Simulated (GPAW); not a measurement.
# Core-hole calculation of the I K edge in AgI (Fm-3m)

What does one-electron theory with a core hole give for the I K edge of AgI (Fm-3m)?

Method: X-ray absorption from dipole matrix elements to empty bands, plane-wave PAW LDA, in GPAW 26.7.0.

Most raw output is cut from this account.

## Step 1: Starting point

It takes space group Fm-3m (No. 225, cubic). The conventional cell has a = 6.067 Å, b = 6.067 Å, c = 6.067 Å, α = 90.00°, β = 90.00°, γ = 90.00°. I has 6 Ag at 3.03 Å nearest. Nearest to Ag lie 6 I at 3.03 Å. Farther neighbours and most contacts between anions are not listed.

Coordinates:

```xyz
2
Lattice="0.0000 3.0335 3.0335 3.0335 0.0000 3.0335 3.0335 3.0335 0.0000" Properties=species:S:1:pos:R:3 pbc="T T T"
I     3.0335    3.0335    3.0335
Ag    0.0000    0.0000    0.0000
```

## Step 2: Ground state of the crystal

A plain self-consistent run shows whether there is a gap, which decides the set-up of the core-hole run.

Input file scf.py:

```python
import numpy as np
from ase import Atoms
from ase.parallel import parprint, paropen
from gpaw import GPAW, PW, FermiDirac, Mixer, MixerDif, setup_paths
from gpaw.test import gen
setup_paths.insert(0, '.')
gen('I', name='nch1s', xcname='LDA', corehole=(1, 0, 0), write_xml=True)
from gpaw.mpi import world
world.barrier()

atoms = Atoms('IAg',
    cell=[[0, 3.0335, 3.0335],
     [3.0335, 0, 3.0335],
     [3.0335, 3.0335, 0]],
    scaled_positions=[[0.5, 0.5, 0.5],
     [0, 0, 0]],
    pbc=True)
atoms.calc = calc = GPAW(legacy_gpaw=True, mode=PW(430, force_complex_dtype=True), xc='LDA', setups={0: 'nch1s'},
    kpts={'size': (7, 7, 7), 'gamma': True}, occupations=FermiDirac(0.05),
    charge=0, mixer=Mixer(0.1, 5, 50), maxiter=150,
    convergence={'density': 0.0001, 'eigenstates': 1e-6}, txt='scf.txt')
energy = atoms.get_potential_energy() + calc.get_reference_energy()
ef = calc.get_fermi_level()
out = dict(energy=energy, fermi=ef, forces=atoms.get_forces().tolist())
parprint(f'all-electron energy {energy:.4f} eV, Fermi level {ef:.4f} eV')
ev = np.array([[calc.get_eigenvalues(k, s) for k in range(len(calc.get_ibz_k_points()))] for s in range(calc.get_number_of_spins())])
out['homo'], out['lumo'], out['counts'] = ev[ev < ef].max(), ev[ev > ef].min(), sorted(set((ev < ef).sum((0, 2)).tolist()))
out['filled'] = (ev[:, 0] < ef).sum(1).tolist()
import json
with paropen('out.json', 'w') as f:
    json.dump(out, f)
```

The run is started by

```bash
OMP_NUM_THREADS=1 mpirun -n 4 gpaw python scf.py
```

Wall time 5.1 s (4 MPI ranks of Intel Xeon Platinum 8375C at 2.90GHz (Ice Lake), shared host); peak memory 0.17 GiB.

The mesh shows a gap of 0.63 eV, so the hole is first treated in a charged cell, without the excited electron.

## Step 3: Spectrum without a core hole, 

This cheap baseline ignores the attraction of the hole: it shows the absorber's empty states as they are in the ground state. The data set with a hole of occupation 0 only carries the core orbital.

Input file xas.py:

```python
import numpy as np
from ase import Atoms
from ase.parallel import parprint, paropen
from gpaw import GPAW, PW, FermiDirac, Mixer, MixerDif, setup_paths
from gpaw.test import gen
setup_paths.insert(0, '.')
gen('I', name='nch1s', xcname='LDA', corehole=(1, 0, 0), write_xml=True)
from gpaw.mpi import world
world.barrier()

atoms = Atoms('IAg',
    cell=[[0, 3.0335, 3.0335],
     [3.0335, 0, 3.0335],
     [3.0335, 3.0335, 0]],
    scaled_positions=[[0.5, 0.5, 0.5],
     [0, 0, 0]],
    pbc=True)
atoms.calc = calc = GPAW(legacy_gpaw=True, mode=PW(430, force_complex_dtype=True), xc='LDA', setups={0: 'nch1s'},
    kpts={'size': (7, 7, 7), 'gamma': True}, occupations=FermiDirac(0.02),
    charge=0, mixer=Mixer(0.1, 5, 50), maxiter=150,
    convergence={'density': 0.0001, 'eigenstates': 1e-6}, txt='scf.txt')
energy = atoms.get_potential_energy() + calc.get_reference_energy()
ef = calc.get_fermi_level()
out = dict(energy=energy, fermi=ef, forces=atoms.get_forces().tolist())
parprint(f'all-electron energy {energy:.4f} eV, Fermi level {ef:.4f} eV')
ev = np.array([[calc.get_eigenvalues(k, s) for k in range(len(calc.get_ibz_k_points()))] for s in range(calc.get_number_of_spins())])
out['homo'], out['lumo'], out['counts'] = ev[ev < ef].max(), ev[ev > ef].min(), sorted(set((ev < ef).sum((0, 2)).tolist()))
out['filled'] = (ev[:, 0] < ef).sum(1).tolist()

from ase.units import Ha
from gpaw.xas import dipole_matrix_elements
nb = int(calc.get_number_of_electrons() / 2) + 37
top = nb
nscf = calc.fixed_density(kpts={'size': (5, 5, 5), 'gamma': True},
    convergence={'eigenstates': 1.0}, txt='nscf.txt')
nscf.diagonalize_full_hamiltonian(nbands=nb)
cell = atoms.cell.array
ops = [cell.T @ U.T @ np.linalg.inv(cell.T) for U in nscf.wfs.kd.symmetry.op_scc]
filled = [12]  # bands filled in the ground state, by spin
E = np.arange(-25, 34, 0.1)
fwhm = np.interp(E, [4, 25], [10.6, 10.6])
Y, X, zero, highest = 0, 0, 1e9, 1e9
for spin in range(nscf.get_number_of_spins()):
    wfs = nscf.wfs
    mine = wfs.bd.get_slice()  # this rank's bands
    A = dipole_matrix_elements(wfs.setups[0])
    eps = np.zeros((wfs.kd.nibzkpts, nb))
    d = np.zeros((3, A.shape[1], wfs.kd.nibzkpts, nb), complex)
    for kpt in wfs.kpt_u:
        if kpt.s == spin and 0 in kpt.P_ani:
            eps[kpt.k, mine] = kpt.eps_n * Ha
            d[:, :, kpt.k, mine] = (kpt.weight * wfs.nspins / 2) ** 0.5 * np.inner(A, kpt.P_ani[0])
    world.sum(eps)
    world.sum(d)
    T = np.einsum('amkn,bmkn->abkn', d, d.conj()).real
    T = sum(np.einsum('ai,ijkn,bj->abkn', R, T, R) for R in ops) / len(ops)
    empty = np.ones_like(eps, bool) & (np.arange(nb) >= filled[spin])
    zero, highest = min(zero, eps[empty].min()), min(highest, eps[:, top - 1].min())
    lines = [(eps, T, empty)] if spin == 0 else lines + [(eps, T, empty)]
for eps, T, empty in lines:
    f = np.einsum('aakn->akn', T).reshape(3, -1)
    x = eps.ravel() - zero
    w = np.interp(x, E, fwhm) / 2.35482
    g = np.exp(-0.5 * ((E[:, None] - x) / w) ** 2) / (w * (2 * np.pi) ** 0.5)
    Y = Y + (f * empty.ravel()) @ g.T
    X = X + (f * ~empty.ravel()) @ g.T
out.update(E=E.round(2).tolist(), xas=Y.tolist(), xes=X.tolist(), zero=zero, valid=highest - zero, nk=len(eps), nb=nb)
for i in range(0, len(E), 10):
    parprint(f'{E[i]:7.2f}', *(f'{v:10.3e}' for v in Y[:, i]))
import json
with paropen('out.json', 'w') as f:
    json.dump(out, f)
```

The run is started by

```bash
OMP_NUM_THREADS=1 mpirun -n 4 gpaw python xas.py
```

Wall time 15 s (4 MPI ranks); peak memory 0.18 GiB.

The run ended with an error.

The program stopped, so this step gives no result.

## Step 4: Reference energy of the supercell

The photon energy needs a difference of total energies, so the cell and mesh of the coming hole run are first run without a hole.

Edit scf.py of step 2 so:

```diff
@@ -10,11 +10,17 @@
 
-atoms = Atoms('IAg',
-    cell=[[0, 3.0335, 3.0335],
-     [3.0335, 0, 3.0335],
-     [3.0335, 3.0335, 0]],
+atoms = Atoms('I4Ag4',
+    cell=[[0, 0, 6.067],
+     [6.067, 0, 0],
+     [0, 6.067, 0]],
     scaled_positions=[[0.5, 0.5, 0.5],
-     [0, 0, 0]],
+     [0.5, 0, 0],
+     [0, 0, 0.5],
+     [0, 0.5, 0],
+     [0, 0, 0],
+     [0, 0.5, 0.5],
+     [0.5, 0.5, 0],
+     [0.5, 0, 0.5]],
     pbc=True)
 atoms.calc = calc = GPAW(legacy_gpaw=True, mode=PW(430, force_complex_dtype=True), xc='LDA', setups={0: 'nch1s'},
-    kpts={'size': (7, 7, 7), 'gamma': True}, occupations=FermiDirac(0.05),
+    kpts={'size': (3, 3, 3), 'gamma': True}, occupations=FermiDirac(0.02),
     charge=0, mixer=Mixer(0.1, 5, 50), maxiter=150,
```

The run is started by

```bash
OMP_NUM_THREADS=1 mpirun -n 4 gpaw python scf.py
```

Run time: 8.1 s. Hardware: 4 MPI ranks; peak memory 0.24 GiB.

Reference energy: -1351416.368 eV with the cores included.

## Step 5: Spectrum with FCH, I atom 1

The holes are 6.1 Å apart. In GPAW the data set carries the hole's charge, so charge=0 means a charged cell and charge=-1 a neutral one. The excited electron is left out and a uniform background balances the charge. After the field has converged, empty bands are computed with the density fixed and the dipole matrix elements are summed.

The absorber has 6 Ag at 3.03 Å (octahedral, site symmetry m-3m).

Edit xas.py of step 3 so:

```diff
@@ -6,3 +6,3 @@
 setup_paths.insert(0, '.')
-gen('I', name='nch1s', xcname='LDA', corehole=(1, 0, 0), write_xml=True)
+gen('I', name='fch1s', xcname='LDA', corehole=(1, 0, 1), write_xml=True)
 from gpaw.mpi import world
@@ -10,11 +10,17 @@
 
-atoms = Atoms('IAg',
-    cell=[[0, 3.0335, 3.0335],
-     [3.0335, 0, 3.0335],
-     [3.0335, 3.0335, 0]],
+atoms = Atoms('I4Ag4',
+    cell=[[0, 0, 6.067],
+     [6.067, 0, 0],
+     [0, 6.067, 0]],
     scaled_positions=[[0.5, 0.5, 0.5],
-     [0, 0, 0]],
+     [0.5, 0, 0],
+     [0, 0, 0.5],
+     [0, 0.5, 0],
+     [0, 0, 0],
+     [0, 0.5, 0.5],
+     [0.5, 0.5, 0],
+     [0.5, 0, 0.5]],
     pbc=True)
-atoms.calc = calc = GPAW(legacy_gpaw=True, mode=PW(430, force_complex_dtype=True), xc='LDA', setups={0: 'nch1s'},
-    kpts={'size': (7, 7, 7), 'gamma': True}, occupations=FermiDirac(0.02),
+atoms.calc = calc = GPAW(legacy_gpaw=True, mode=PW(430, force_complex_dtype=True), xc='LDA', setups={0: 'fch1s'},
+    kpts={'size': (3, 3, 3), 'gamma': True}, occupations=FermiDirac(0.02),
     charge=0, mixer=Mixer(0.1, 5, 50), maxiter=150,
@@ -31,11 +37,10 @@
 from gpaw.xas import dipole_matrix_elements
-nb = int(calc.get_number_of_electrons() / 2) + 37
-top = nb
-nscf = calc.fixed_density(kpts={'size': (5, 5, 5), 'gamma': True},
-    convergence={'eigenstates': 1.0}, txt='nscf.txt')
-nscf.diagonalize_full_hamiltonian(nbands=nb)
+nb = int(calc.get_number_of_electrons() / 2) + 136
+top, nb = nb, nb + 8 + nb // 12
+nscf = calc.fixed_density(kpts={'size': (3, 3, 3), 'gamma': True}, nbands=nb,
+    convergence={'bands': top, 'eigenstates': 5e-3}, maxiter=60, txt='nscf.txt')
 cell = atoms.cell.array
 ops = [cell.T @ U.T @ np.linalg.inv(cell.T) for U in nscf.wfs.kd.symmetry.op_scc]
-filled = [12]  # bands filled in the ground state, by spin
-E = np.arange(-25, 34, 0.1)
+filled = [48]  # bands filled in the ground state, by spin
+E = np.arange(-6, 34, 0.1)
 fwhm = np.interp(E, [4, 25], [10.6, 10.6])
```

The run is started by

```bash
OMP_NUM_THREADS=1 mpirun -n 4 gpaw python xas.py
```

Run time: 19 s. Hardware: 4 MPI ranks; peak memory 0.32 GiB; 74 s of CPU time.

The I K spectrum, I atom 1, full core hole (charged cell) (energy from the lowest empty level; intensity scaled to a mean of 1 over the first 20 eV):

```tsv
E (eV)	intensity
-2.0	0.29
-1.5	0.34
-1.0	0.39
-0.5	0.44
0.0	0.50
0.5	0.56
1.0	0.62
1.5	0.68
2.0	0.74
2.5	0.80
3.0	0.85
3.5	0.90
4.0	0.95
4.5	0.99
5.0	1.03
5.5	1.05
6.0	1.07
6.5	1.09
7.0	1.10
7.5	1.10
8.0	1.10
8.5	1.09
9.0	1.08
9.5	1.07
10.0	1.05
10.5	1.04
11.0	1.03
11.5	1.02
12.0	1.01
12.5	1.00
13.0	1.00
13.5	1.00
14.0	1.00
14.5	1.01
15.0	1.02
15.5	1.04
16.0	1.05
16.5	1.07
17.0	1.09
17.5	1.11
18.0	1.13
18.5	1.16
19.0	1.18
19.5	1.20
20.0	1.22
20.5	1.24
21.0	1.26
21.5	1.28
22.0	1.29
22.5	1.30
23.0	1.31
23.5	1.32
24.0	1.32
24.5	1.32
25.0	1.32
25.5	1.31
26.0	1.30
26.5	1.29
27.0	1.28
27.5	1.27
28.0	1.26
28.5	1.25
29.0	1.23
29.5	1.22
30.0	1.20
30.5	1.19
31.0	1.17
31.5	1.15
32.0	1.14
```

Main maxima below 28 eV (height): 7.4 eV (1.10) and 24.2 eV (1.32). A K edge sees empty p states on the absorber.

The energy difference (zero at 33234 eV) isn't read as a photon energy: for so heavy an absorber the terms left out (the hole's spin, the functional's error) amount to tens of eV or more.

## Step 6: Cell without a hole, the energy reference

The cell and mesh change for the next run, so it gets a reference energy of its own.

Edit scf.py of step 4 so:

```diff
@@ -10,17 +10,11 @@
 
-atoms = Atoms('I4Ag4',
-    cell=[[0, 0, 6.067],
-     [6.067, 0, 0],
-     [0, 6.067, 0]],
+atoms = Atoms('IAg',
+    cell=[[0, 3.0335, 3.0335],
+     [3.0335, 0, 3.0335],
+     [3.0335, 3.0335, 0]],
     scaled_positions=[[0.5, 0.5, 0.5],
-     [0.5, 0, 0],
-     [0, 0, 0.5],
-     [0, 0.5, 0],
-     [0, 0, 0],
-     [0, 0.5, 0.5],
-     [0.5, 0.5, 0],
-     [0.5, 0, 0.5]],
+     [0, 0, 0]],
     pbc=True)
 atoms.calc = calc = GPAW(legacy_gpaw=True, mode=PW(430, force_complex_dtype=True), xc='LDA', setups={0: 'nch1s'},
-    kpts={'size': (3, 3, 3), 'gamma': True}, occupations=FermiDirac(0.02),
+    kpts={'size': (5, 5, 5), 'gamma': True}, occupations=FermiDirac(0.02),
     charge=0, mixer=Mixer(0.1, 5, 50), maxiter=150,
```

The run is started by

```bash
OMP_NUM_THREADS=1 mpirun -n 4 gpaw python scf.py
```

It took 4.5 s on 4 MPI ranks; peak memory 0.16 GiB.

## Step 7: Spectrum with FCH, I atom 1

A smaller cell brings the holes closer; here they are 4.3 Å apart.

Changed against the first core-hole run: supercell atoms from 8 to 2; the field's mesh follows (3×3×3 to 5×5×5).

Edit xas.py of step 5 so:

```diff
@@ -10,17 +10,11 @@
 
-atoms = Atoms('I4Ag4',
-    cell=[[0, 0, 6.067],
-     [6.067, 0, 0],
-     [0, 6.067, 0]],
+atoms = Atoms('IAg',
+    cell=[[0, 3.0335, 3.0335],
+     [3.0335, 0, 3.0335],
+     [3.0335, 3.0335, 0]],
     scaled_positions=[[0.5, 0.5, 0.5],
-     [0.5, 0, 0],
-     [0, 0, 0.5],
-     [0, 0.5, 0],
-     [0, 0, 0],
-     [0, 0.5, 0.5],
-     [0.5, 0.5, 0],
-     [0.5, 0, 0.5]],
+     [0, 0, 0]],
     pbc=True)
 atoms.calc = calc = GPAW(legacy_gpaw=True, mode=PW(430, force_complex_dtype=True), xc='LDA', setups={0: 'fch1s'},
-    kpts={'size': (3, 3, 3), 'gamma': True}, occupations=FermiDirac(0.02),
+    kpts={'size': (5, 5, 5), 'gamma': True}, occupations=FermiDirac(0.02),
     charge=0, mixer=Mixer(0.1, 5, 50), maxiter=150,
@@ -37,9 +31,10 @@
 from gpaw.xas import dipole_matrix_elements
-nb = int(calc.get_number_of_electrons() / 2) + 136
-top, nb = nb, nb + 8 + nb // 12
-nscf = calc.fixed_density(kpts={'size': (3, 3, 3), 'gamma': True}, nbands=nb,
-    convergence={'bands': top, 'eigenstates': 5e-3}, maxiter=60, txt='nscf.txt')
+nb = int(calc.get_number_of_electrons() / 2) + 37
+top = nb
+nscf = calc.fixed_density(kpts={'size': (5, 5, 5), 'gamma': True},
+    convergence={'eigenstates': 1.0}, txt='nscf.txt')
+nscf.diagonalize_full_hamiltonian(nbands=nb)
 cell = atoms.cell.array
 ops = [cell.T @ U.T @ np.linalg.inv(cell.T) for U in nscf.wfs.kd.symmetry.op_scc]
-filled = [48]  # bands filled in the ground state, by spin
+filled = [12]  # bands filled in the ground state, by spin
 E = np.arange(-6, 34, 0.1)
```

The run is started by

```bash
OMP_NUM_THREADS=1 mpirun -n 4 gpaw python xas.py
```

Elapsed: 15 s, on 4 MPI ranks; peak memory 0.17 GiB.

The run ended with an error.

The program stopped, so this step gives no result.

## Step 8: Summary of results

```json
{
  "absorber and edge": "I K, atom 1 of the ground-state input (counted from 1)",
  "surroundings": "6 Ag at 3.03 Å (octahedral, site symmetry m-3m)",
  "highest intensity below 24 eV": "23.8 eV above the zero, height 1.32"
}
```

The I K edge of atom 1, with 6 Ag at 3.03 Å (octahedral, site symmetry m-3m), has its main maxima at 7.4 eV (1.10) and 24.2 eV (1.32) above the zero (Gaussian full width 10.6 eV). The script folds with a Gaussian, whereas the core hole's own line is a Lorentzian, so the onset is too steep and the first peak too high. The holes are only 6.1 Å apart, so the shape is probably not converged with cell size; no larger cell was run here. Lifetime broadening is put in by hand, and intensities beyond about 20 eV depend on it and on the partial waves. The structure is a published determination, not relaxed.

[Logs are printed without paths, hosts, clocks, repeated set-up lines and the standing remarks that a program may print on its own settings, such as how far it seeks lower states.]

[Hosts, paths, dates, database ids (printed as entryN), source tags and the programs' standing remarks are cut or masked in the printed files.]

[Lists of maxima count a maximum above −3 eV only where it reaches 4 % of the highest in the window and stands out from its surroundings by 2 % of it (1.5 % where it reaches 55 %); shoulders and weaker maxima are passed over, and of the rest the first, up to two pre-edge ones and the few strongest are named.]
